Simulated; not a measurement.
**GaAs (F-43m): modes against biaxial strain in the (001) plane**

Aim: how do the optical modes of GaAs (F-43m) shift and split under this strain?

Method: DFT PBE, scalar-relativistic, plane waves, PAW; PAW set soft_1.

### Step 1. Starting point

It takes space group F-43m (No. 216, cubic). Conventional cell: a = 5.654 Å, b = 5.654 Å, c = 5.654 Å, α = 90.00°, β = 90.00°, γ = 90.00°. Nearest to Ga lie 4 As at 2.45 Å. Nearest to As lie 4 Ga at 2.45 Å. Farther neighbours are not listed.

### Step 2. Relaxation

The cell and atoms are relaxed, since residual forces and stress would shift the frequencies.

input.yaml reads:

```yaml
crystal:
  lattice:
    - [0.0, 2.82685, 2.82685]
    - [2.82685, 0.0, 2.82685]
    - [2.82685, 2.82685, 0.0]
  atoms:
    - { symbol: Ga, position: [0.0, 0.0, 0.0] }
    - { symbol: As, position: [0.75, 0.75, 0.75] }
kpoints:
  mp_grid: { grid: [12, 12, 12] }
hamiltonian:
  xc: pbe
  pseudopotentials: { kind: paw, paw: { folder: soft_1 } }
scf:
  occupations: { method: gaussian, width: 0.02 }
output:
  forces: true
  stress: true
  eigenvalues: true
  write_density: true
  write_potential: true
  elf: true
  volumetric_format: npy
relax:
  adjacent_minimum: "off"
  f_tol: 0.005
  max_steps: 80
  cell: { stress_tol: 0.05 }
```

Run with:

```console
$ dft run input.yaml --threads 4 --pin off --max-ram 10240MiB --backend cpu --events-out ev --progress --plain --runs-dir out
```

Numbers of over 12 decimals in the logs are rounded to 6 here.

What it wrote:

```text
Engine: dft, aarch64-unknown-linux-gnu
Pseudopotentials: kind: paw
Pseudopotential: Ga, paw, valence charge 13, recommended cutoff 420 eV (normal), soft_1/Ga.paw
Pseudopotential: As, paw, valence charge 15, recommended cutoff 420 eV (normal), soft_1/As.paw
Functional definition: PBE
  parameter kappa = 0.804
  parameter beta = 0.066725
  exchange = pbe_x(kappa = kappa, mu = beta*pi^2/3)
  correlation = pbe_c(beta = beta)
Crystal: 2 atoms, lattice volume = 45.179 Å³
Basis set: ecut = 420 eV, 893 PW (Γ), exchange–correlation on 54×54×54 points (8 copies of the dense FFT grid, shifted against one another)
Bands: 18, of which v1, the nominal top of the filled ones, is band 14 counted from 1 (13 counted from 0)
Symmetry: 24 space group operations
Space group: F-43m (ITA 216), of the structure as read, at distance tolerance 3.6e-5 Å
k-points: 72 of 1728 (time reversal used)
Non-local potential: Ga, projectors of the file, l = 0: 2, l = 1: 2, l = 2: 3, l = 3: 1
Non-local potential: As, projectors of the file, l = 0: 2, l = 1: 2, l = 2: 3, l = 3: 1
PAW form: soft (Blöchl's): semilocal exchange-correlation on the pseudo side does not see the compensation charge
PAW one-centre angular grid: Ga, 590 points (default); XC on 64 Gauss nodes
PAW one-centre angular grid: As, 590 points (default); XC on 64 Gauss nodes
Initial density: superposition of atomic densities (chi_scale 0.1, normalization cell, long waves kept (reshape's long-wave potential 0.00 eV rms))
Initial wavefunctions: pseudopotential atomic-orbital guess
Functional: x = pbe(κ = 0.804, μ = 0.219515), c = pbe(β = 0.066725)
SCF iter   1: F=—  HF=-8639.935733 eV  |F-HF|=—  |Δ(HF+E_count)|=         —  Δρ=4.37e-2  dr2=4.80e-1  ethr=3.10e-3  ⟨swp⟩=6.0  Hψ=6211  notcnv=0
preconditioner: auto → none  [insulator: Δε(μ)=0.521 eV  Ē_g=15.729 eV  σ=0.020 eV  W_gap=1.00  n_scr=14 (ndim 8)  ℏωp=23.4 eV  f_vac=0.001  D(μ)=0.00/eV (n_scr^D=0)  ε∞_Penn≈3.2]
SCF iter   2: F=—  HF=-8639.864176 eV  |F-HF|=—  |Δ(HF+E_count)|=   7.16e-2  Δρ=1.87e-2  dr2=8.86e-2  ethr=1.72e-3  ⟨swp⟩=2.0  Hψ=2160  notcnv=0
SCF iter   3: F=—  HF=-8639.858655 eV  |F-HF|=—  |Δ(HF+E_count)|=   5.52e-3  Δρ=6.01e-3  dr2=9.40e-3  ethr=3.16e-4  ⟨swp⟩=2.1  Hψ=2252  notcnv=0
SCF iter   4: F=—  HF=-8639.850855 eV  |F-HF|=—  |Δ(HF+E_count)|=   7.80e-3  Δρ=9.09e-4  dr2=1.30e-4  ethr=3.36e-5  ⟨swp⟩=2.7  Hψ=2306  notcnv=0
SCF iter   5: F=—  HF=-8639.850944 eV  |F-HF|=—  |Δ(HF+E_count)|=   8.85e-5  Δρ=2.39e-4  dr2=1.88e-5  ethr=4.63e-7  ⟨swp⟩=2.0  Hψ=2304  notcnv=0
SCF iter   6: F=—  HF=-8639.850943 eV  |F-HF|=—  |Δ(HF+E_count)|=   4.78e-7  Δρ=6.93e-5  dr2=1.19e-6  ethr=6.73e-8  ⟨swp⟩=2.0  Hψ=2304  notcnv=0
SCF iter   7: F=-8639.850943 eV  HF=-8639.850943 eV  |F-HF|=2.23e-8  |Δ(HF+E_count)|=   1.64e-7  Δρ=1.07e-5  dr2=3.55e-8  ethr=3.57e-10  ⟨swp⟩=9.8  Hψ=11335  notcnv=0
SCF 1 converged in 7 iterations: F = -8639.850943 eV  dr2 = 3.55e-8
  Residual-converged pass: ⟨swp⟩=1.0  Hψ=1585  notcnv=0  max |occ|·‖R‖ = 7.1e-9 eV (tolerance 1.0e-8 eV)  dr2=3.55e-8  dr2_onsite=7.65e-8  max |Δocc| = 1.7e-83
  greatest PAW one-centre occupation: 0.999 electrons in one spin orbital (limit 2), on the As atom at site 1 (counted from 0), in its partial waves of l = 2
relax step   1: F+E_penalty+E_count = -8639.85094345 eV  Δ(F+E_penalty+E_count) = +0.000e0 eV  max|allowed force component| = 2.638e-18 eV/Å  Δτ_max = 0.0000 Å  P = +3.313 GPa  Ω = 45.179 Å³  (7 SCF iters, dr2 threshold 1.00e-7 eV, accepted)
Crystal: 2 atoms, lattice volume = 46.959 Å³
Basis set: ecut = 420 eV, 941 PW (Γ), exchange–correlation on 54×54×54 points (8 copies of the dense FFT grid, shifted against one another)
Initial density: handed on by an earlier stage of this run
Initial wavefunctions: those handed on with the density
iter 1 solved again at ethr=4.81e-6 eV; its pass at ethr=3.10e-3 eV (dr2=1.35e-3 eV) is discarded
SCF iter   1: F=—  HF=-8639.871805 eV  |F-HF|=—  |Δ(HF+E_count)|=         —  Δρ=1.65e-3  dr2=1.33e-3  ethr=4.81e-6  ⟨swp⟩=2.0  Hψ=8826  notcnv=0
preconditioner: auto → none  [insulator: Δε(μ)=0.236 eV  Ē_g=15.274 eV  σ=0.020 eV  W_gap=1.00  n_scr=14 (ndim 8)  ℏωp=23.0 eV  f_vac=0.101  D(μ)=0.00/eV (n_scr^D=0)  ε∞_Penn≈3.3]
SCF iter   2: F=—  HF=-8639.871809 eV  |F-HF|=—  |Δ(HF+E_count)|=   3.51e-6  Δρ=7.07e-4  dr2=2.27e-4  ethr=4.73e-6  ⟨swp⟩=2.0  Hψ=1944  notcnv=0
SCF iter   3: F=—  HF=-8639.871882 eV  |F-HF|=—  |Δ(HF+E_count)|=   7.28e-5  Δρ=2.23e-4  dr2=1.43e-5  ethr=8.12e-7  ⟨swp⟩=2.3  Hψ=2287  notcnv=0
SCF iter   4: F=—  HF=-8639.871868 eV  |F-HF|=—  |Δ(HF+E_count)|=   1.35e-5  Δρ=5.43e-5  dr2=9.56e-7  ethr=5.10e-8  ⟨swp⟩=2.0  Hψ=2304  notcnv=0
SCF iter   5: F=-8639.871869 eV  HF=-8639.871869 eV  |F-HF|=1.47e-7  |Δ(HF+E_count)|=   1.09e-6  Δρ=1.85e-5  dr2=1.89e-7  ethr=7.14e-10  ⟨swp⟩=10.8  Hψ=12175  notcnv=0
SCF 2 converged in 5 iterations: F = -8639.871869 eV  dr2 = 1.89e-7
  Residual-converged pass: ⟨swp⟩=1.0  Hψ=1588  notcnv=0  max |occ|·‖R‖ = 7.0e-9 eV (tolerance 1.0e-8 eV)  dr2=1.89e-7  dr2_onsite=1.91e-7  max |Δocc| = 4.3e-26
relax step   2: F+E_penalty+E_count = -8639.87186905 eV  Δ(F+E_penalty+E_count) = -2.093e-2 eV  max|allowed force component| = 4.536e-18 eV/Å  Δτ_max = 0.0000 Å  P = +0.617 GPa  Ω = 46.959 Å³  energy of the carried Pulay correction = -3.656e-4 eV  (5 SCF iters, dr2 threshold 2.00e-7 eV, accepted)
Crystal: 2 atoms, lattice volume = 47.386 Å³
iter 1 solved again at ethr=2.53e-7 eV; its pass at ethr=3.10e-3 eV (dr2=7.08e-5 eV) is discarded
SCF iter   1: F=—  HF=-8639.872669 eV  |F-HF|=—  |Δ(HF+E_count)|=         —  Δρ=3.91e-4  dr2=7.26e-5  ethr=2.53e-7  ⟨swp⟩=3.3  Hψ=8569  notcnv=0
preconditioner: auto → none  [insulator: Δε(μ)=0.168 eV  Ē_g=15.247 eV  σ=0.020 eV  W_gap=1.00  n_scr=14 (ndim 8)  ℏωp=22.9 eV  f_vac=0.097  D(μ)=0.00/eV (n_scr^D=0)  ε∞_Penn≈3.3]
SCF iter   2: F=—  HF=-8639.872667 eV  |F-HF|=—  |Δ(HF+E_count)|=   1.79e-6  Δρ=1.64e-4  dr2=1.25e-5  ethr=2.53e-7  ⟨swp⟩=2.0  Hψ=1944  notcnv=0
SCF iter   3: F=—  HF=-8639.872672 eV  |F-HF|=—  |Δ(HF+E_count)|=   4.78e-6  Δρ=6.26e-5  dr2=1.20e-6  ethr=4.45e-8  ⟨swp⟩=2.0  Hψ=1945  notcnv=0
SCF iter   4: F=-8639.872671 eV  HF=-8639.872671 eV  |F-HF|=5.31e-8  |Δ(HF+E_count)|=   7.40e-7  Δρ=1.34e-5  dr2=5.98e-8  ethr=7.14e-10  ⟨swp⟩=11.7  Hψ=12312  notcnv=0
SCF 3 converged in 4 iterations: F = -8639.872671 eV  dr2 = 5.98e-8
relax step   3: F+E_penalty+E_count = -8639.87267127 eV  Δ(F+E_penalty+E_count) = -8.022e-4 eV  max|allowed force component| = 4.789e-18 eV/Å  Δτ_max = 0.0000 Å  P = +0.052 GPa  Ω = 47.386 Å³  energy of the carried Pulay correction = -4.512e-4 eV  (4 SCF iters, dr2 threshold 2.00e-7 eV, accepted)
[...]
relax step   4: F+E_penalty+E_count = -8639.87267006 eV  Δ(F+E_penalty+E_count) = +1.207e-6 eV  max|allowed force component| = 9.035e-18 eV/Å  Δτ_max = 0.0000 Å  P = +0.001 GPa  Ω = 47.426 Å³  energy of the carried Pulay correction = -4.592e-4 eV  (4 SCF iters, dr2 threshold 6.82e-9 eV, accepted)
Basis set: ecut = 420 eV, 941 PW (Γ), exchange–correlation on 60×60×60 points (8 copies of the dense FFT grid, shifted against one another)
Initial wavefunctions: pseudopotential atomic-orbital guess (no wavefunctions were taken with the density)
iter 1 solved again at ethr=3.91e-7 eV; its pass at ethr=3.10e-3 eV (dr2=1.10e-4 eV) is discarded
SCF iter   1: F=—  HF=-8639.871148 eV  |F-HF|=—  |Δ(HF+E_count)|=         —  Δρ=3.97e-4  dr2=2.34e-6  ethr=3.91e-7  ⟨swp⟩=3.0  Hψ=9293  notcnv=0
preconditioner: auto → none  [insulator: Δε(μ)=0.162 eV  Ē_g=15.249 eV  σ=0.020 eV  W_gap=1.00  n_scr=14 (ndim 8)  ℏωp=22.9 eV  f_vac=0.093  D(μ)=0.00/eV (n_scr^D=0)  ε∞_Penn≈3.3]
SCF iter   2: F=—  HF=-8639.872645 eV  |F-HF|=—  |Δ(HF+E_count)|=   1.50e-3  Δρ=2.02e-4  dr2=8.57e-7  ethr=8.37e-9  ⟨swp⟩=2.0  Hψ=1950  notcnv=0
SCF iter   3: F=—  HF=-8639.873107 eV  |F-HF|=—  |Δ(HF+E_count)|=   4.61e-4  Δρ=4.37e-5  dr2=1.35e-7  ethr=3.06e-9  ⟨swp⟩=2.0  Hψ=1944  notcnv=0
SCF iter   4: F=—  HF=-8639.873128 eV  |F-HF|=—  |Δ(HF+E_count)|=   2.14e-5  Δρ=8.57e-6  dr2=7.49e-9  ethr=4.84e-10  ⟨swp⟩=2.0  Hψ=1944  notcnv=0
SCF iter   5: F=—  HF=-8639.873129 eV  |F-HF|=—  |Δ(HF+E_count)|=   6.13e-7  Δρ=9.84e-7  dr2=2.31e-10  ethr=2.67e-11  ⟨swp⟩=2.0  Hψ=1944  notcnv=0
SCF iter   6: F=-8639.873129 eV  HF=-8639.873129 eV  |F-HF|=6.00e-11  |Δ(HF+E_count)|=   6.19e-9  Δρ=1.97e-7  dr2=1.50e-11  ethr=1.00e-12  ⟨swp⟩=4.0  Hψ=6113  notcnv=0
SCF 5 converged in 6 iterations: F = -8639.873129 eV  dr2 = 1.50e-11
relax step   5: F+E_penalty+E_count = -8639.87312884 eV  Δ(F+E_penalty+E_count) = -4.588e-4 eV  max|allowed force component| = 9.017e-18 eV/Å  Δτ_max = 0.0000 Å  P = +0.001 GPa  Ω = 47.426 Å³  stress off target by 8.47e-4 GPa  SCF on the basis re-selected at this cell (its energy is not comparable with the rows above)  (6 SCF iters)
basis re-selected at this cell: Δ(F+E_penalty+E_count) = -4.588e-4 eV, ΔP = -0.000 GPa vs the last step (what re-selecting the basis moved, of the pressure what is left beyond the Pulay correction that the steps carried, after the strain that the cell walked since its last selection, with what the two solves' SCF thresholds leave and, on support functions, any second-order correction that the steps lacked; it is no measure of the basis error at this ecutwfc). The dense FFT grid was sized anew with the basis: this SCF ran on 30×30×30 points, the steps before it on 27×27×27, so part of this shift can come from that change (see relax.cell in the input reference). [rest of the remark cut]
SCF converged after 6 iterations
Free energy (F): -8639.873129 eV
Harris-Foulkes:  -8639.873129 eV  (|F-HF|=6.00e-11)
Internal energy: -8639.873129 eV  (E = F + TS)
E sigma→0 (E₀):  -8639.873129 eV
Fermi energy:    7.374947 eV
--- Per-component energies (eV) ---
  E_band       = -334.453525
  E_kinetic    = 208.616799
  E_local      = -3728.551953  (includes V_loc(G=0)·N_el)
  E_nonlocal   = -486.473316
  E_hartree    = 2159.992160
  E_xc         = -133.350007
  E_vxc        = -129.210230  (∫ρ·V_xc dr)
  E_paw        = -4004.680578  (= ΣΔE_a)
  E_vpaw       = -518.818861  (= ΣTr[D̂ρ^β])
  E_aug_tail   = -0.000233  (compensation charges beyond the density's cutoff)
  E_ewald      = -2655.426001
  E_smearing   = -0.000000  (= −TS)
  E_closure    = 0.000000  (closes the sum)
  Σ components = -8639.873129   (vs F -8639.873129, Δ=0.00e0)
--- Forces (eV/Å), atoms counted from 1 ---
  atom   1  Ga    -0.00000000    -0.00000000    -0.00000000
  atom   2  As     0.00000000     0.00000000     0.00000000
  max |Σ_I F_I| component: 1.48e-17 eV/Å
--- Stress (GPa, compression-positive) ---
        0.000847       0.000000       0.000000
       -0.000000       0.000847       0.000000
        0.000000       0.000000       0.000847
  P = ⅓ Tr σ = 0.0008 GPa (0.008 kbar)
--- Band table (eV; the first three rows and the last of 72) ---
  k-point 0: bands = [... 10 lower, -5.0960, 7.2929, 7.2929, 7.2929, 7.4543, 11.0194, 11.0194, 11.0194]
  k-point 1: bands = [... 10 lower, -5.0199, 6.0126, 7.1884, 7.1884, 8.4032, 11.1447, 11.1773, 11.1773]
  k-point 2: bands = [... 10 lower, -4.7982, 4.5938, 6.9405, 6.9405, 8.7317, 11.5350, 11.5350, 11.8328]
  k-point 71: bands = [... 10 lower, -2.7578, 0.8730, 3.9856, 4.1772, 11.6894, 11.9908, 12.5541, 13.3222]
--- Relaxed structure (4 steps of the walk, 4 accepted, 1 SCFs on fresh bases) ---
  F+E_penalty+E_count = -8639.87312884 eV   max|allowed force component| = 9.017e-18 eV/Å   (the final SCF, on the basis selected at the relaxed cell)
  cell:  # Å, volume = 47.4256 Å³
    - [0, 2.872947, 2.872947]
    - [2.872947, 0, 2.872947]
    - [2.872947, 2.872947, 0]
  atoms:
    - { symbol: Ga, position: [0, 0, 0] }
    - { symbol: As, position: [0.750000, 0.750000, 0.750000] }
```

The job ended after 9.6 s (4 threads of Arm Neoverse V1, shared host; peak memory 0.44 GiB).

Step by step:

```tsv
step	energy less that of the first step (eV)	largest force component (eV/Å)	pressure (GPa)	volume (Å³)
1	0.0000	0.0000	3.31	45.18
2	-0.0209	0.0000	0.62	46.96
3	-0.0217	0.0000	0.05	47.39
4	-0.0217	0.0000	0.00	47.43
5*	-0.0222	0.0000	0.00	47.43
```

Relaxation steps marked * repeat the geometry before them on a plane-wave basis chosen anew for their cell, so energy and pressure can jump there.

Forces are held to the 24 operations that the run works with; a distortion that breaks them can't arise in this run.

```tsv
conventional cell, symmetrised	before	after	change
a (Å)	5.654	5.746	+1.6 %
b (Å)	5.654	5.746	+1.6 %
c (Å)	5.654	5.746	+1.6 %
volume (Å³/atom)	22.59	23.71	+5.0 %
```

The relaxed structure:

```
Ga As
1.0
     0.00000    2.87295    2.87295
     2.87295    0.00000    2.87295
     2.87295    2.87295    0.00000
Ga As
1 1
Direct
  0.00000 0.00000 0.00000
  0.75000 0.75000 0.75000
```

Numbers from this step:

* pressure: 8.47e-4 GPa
* gap on the k-mesh: 0.1614 eV
* volume per atom: 23.71 Å³

Electrostatic potential energy in the ac plane of a cell with a along [110], b along [-110] and c along [001] of the cube at fractional y = 0.000, with atoms of Ga and As within 0.2 Å of it. With pseudopotentials it is smooth inside the atoms' cores, unlike the true potential.

Ten even steps from '0' (-8 eV) to '9' (41 eV), each cell a mean:
```
96123333216982133333138
31133333311321233333212
12233333321112333333321
33333333333333333333333
33333333333333333333333
33333333333333333333333
33333333333333333333333
33333333333333333333333
33333223333333332223333
33320000233333310001333
33300330133333201310233
33202882023333105950133
22201661022222104740122
11210000121111200100211
73121112213751121012116
97123333217993133332139
```
Columns run along a (8.1 Å; values clipped at the 3rd and 97th percentile), rows up along c (5.7 Å), edges of the conventional cell, whose origin can differ from the input's. Atoms in or near the plane, at fractional coordinates: Ga at (0.50, 0.00), Ga at (0.00, 0.00), As at (0.75, 0.25), As at (0.25, 0.25).

ELF in the ac plane of a cell with a along [110], b along [-110] and c along [001] of the cube at fractional y = 0.000, with atoms of Ga and As within 0.2 Å of it. It is the smooth field of the valence electrons, not physical close to the nuclei.

Ten even steps from '_' (0.01) to '@' (0.75), each cell a mean:
```
__..----------------..____::--==------==--::__
::::--::..____..::--::::::----::..__..::----::
------..________::----------::..______..::----
--::::____________::------::..__________..::--
....________________........______________....
______________________________________________
________........________________......________
______..--++++--..__________..::==++==::..____
____::++##%%%%##==::______..--**##%%##**--..__
__..==##%%####%%##==..____::**##%%##%%##**::__
..--**##**====**##**--....++####++--++####==..
::++%%%%==....++%%%%++::--##%%##::..::##%%**--
--++@@@@**::::**@@@@++--==##@@%%--..--%%@@##==
--==##@@%%****%%@@##==----++@@@@##**##@@@@++--
__::==%%@@%%%%@@%%==::__..--**@@@@%%@@@@**--..
..__--++########++--__..__::==**######**==::__
```
Columns run along a (8.1 Å), rows up along c (5.7 Å), edges of the conventional cell, whose origin can differ from the input's. Atoms in or near the plane, at fractional coordinates: Ga at (0.50, 0.00), Ga at (0.00, 0.00), As at (0.75, 0.25), As at (0.25, 0.25).

Valence density in the ac plane of a cell with a along [110], b along [-110] and c along [001] of the cube at fractional y = 0.000, with atoms of Ga and As within 0.2 Å of it. It is the smooth field of the valence electrons, not physical close to the nuclei.

Values in e/Å³, 9 rows by 16 columns, each cell a mean:
```
11  1  0  0  0  0  0  6 11  1  0  0  0  0  0  6
 0  0  0  0  0  0  0  0  0  0  0  0  0  0  0  0
 0  0  0  0  0  0  0  0  0  0  0  0  0  0  0  0
 0  0  0  0  0  0  0  0  0  0  0  0  0  0  0  0
 0  0  0  0  0  0  0  0  0  0  0  0  0  0  0  0
 0  0  0  1  2  0  0  0  0  0  0  1  2  0  0  0
 0  0  1 14 24  2  0  0  0  0  1 14 24  2  0  0
 1  0  1  3  5  1  0  1  1  0  1  3  5  1  0  1
19  1  0  0  0  0  1 11 19  1  0  0  0  0  1 11
```
Columns run along a (8.1 Å), rows up along c (5.7 Å), edges of the conventional cell, whose origin can differ from the input's. Atoms in or near the plane, at fractional coordinates: Ga at (0.50, 0.00), Ga at (0.00, 0.00), As at (0.75, 0.25), As at (0.25, 0.25).

In this step the volume went from 22.59 to 23.71 Å³/atom.

### Step 3. Tight relaxation

Phonons need small forces and stress, so the relaxation is finished with tight tolerances on 12×12×12 k points.

input.yaml, the sections that differ from step 2:

```yaml
crystal:
  lattice:
    - [0.0, 2.8729471804, 2.8729471804]
    - [2.8729471804, 0.0, 2.8729471804]
    - [2.8729471804, 2.8729471804, 0.0]
  atoms:
    - { symbol: Ga, position: [0.0, 0.0, 0.0] }
    - { symbol: As, position: [0.75, 0.75, 0.75] }
output:
  forces: true
  stress: true
  eigenvalues: true
relax:
  adjacent_minimum: "off"
  f_tol: 0.001
  max_steps: 60
  cell: { stress_tol: 0.01 }
# kpoints, hamiltonian, scf: as in step 2
```

What it wrote:

```text
[...]
Crystal: 2 atoms, lattice volume = 47.426 Å³
Basis set: ecut = 420 eV, 941 PW (Γ), exchange–correlation on 60×60×60 points (8 copies of the dense FFT grid, shifted against one another)
Bands: 18, of which v1, the nominal top of the filled ones, is band 14 counted from 1 (13 counted from 0)
Symmetry: 24 space group operations
[...]
k-points: 72 of 1728 (time reversal used)
[...]
k-point 71: bands = [... 10 lower, -2.7578, 0.8730, 3.9856, 4.1772, 11.6894, 11.9908, 12.5541, 13.3222]
--- Relaxed structure (1 steps of the walk, 1 accepted, 1 SCFs on fresh bases) ---
[...]
cell:  # Å, volume = 47.4256 Å³
    - [0.0, 2.8729471804, 2.8729471804]
    - [2.8729471804, 0.0, 2.8729471804]
    - [2.8729471804, 2.8729471804, 0.0]
  atoms:
    - { symbol: Ga, position: [0.0, 0.0, 0.0] }
    - { symbol: As, position: [0.75, 0.75, 0.75] }
[key lines of the parts left out:]
SCF converged after 6 iterations
Free energy (F): -8639.873129 eV
Fermi energy:    7.374946 eV
P = ⅓ Tr σ = 0.0009 GPa (0.009 kbar)
```

It took 4.5 s on 4 threads; peak memory 0.42 GiB.

Little changed from the start: no atom moved by 0.005 Å and no cell edge by 0.1 %.

Numbers from this step:

```
pressure : 8.57e-4 GPa
```

The forces vanish by symmetry and the pressure is 0.001 GPa, within the tolerances set. The cell now holds 23.71 Å³/atom.

(Continued in part 2 of 2.)

[Logs are printed without paths, hosts, clocks, repeated set-up lines and the standing remarks that a program may print on its own settings, such as how far it seeks lower states.]

[Hosts, paths, dates, database ids (printed as entryN), source tags and the programs' standing remarks are cut or masked in the printed files.]
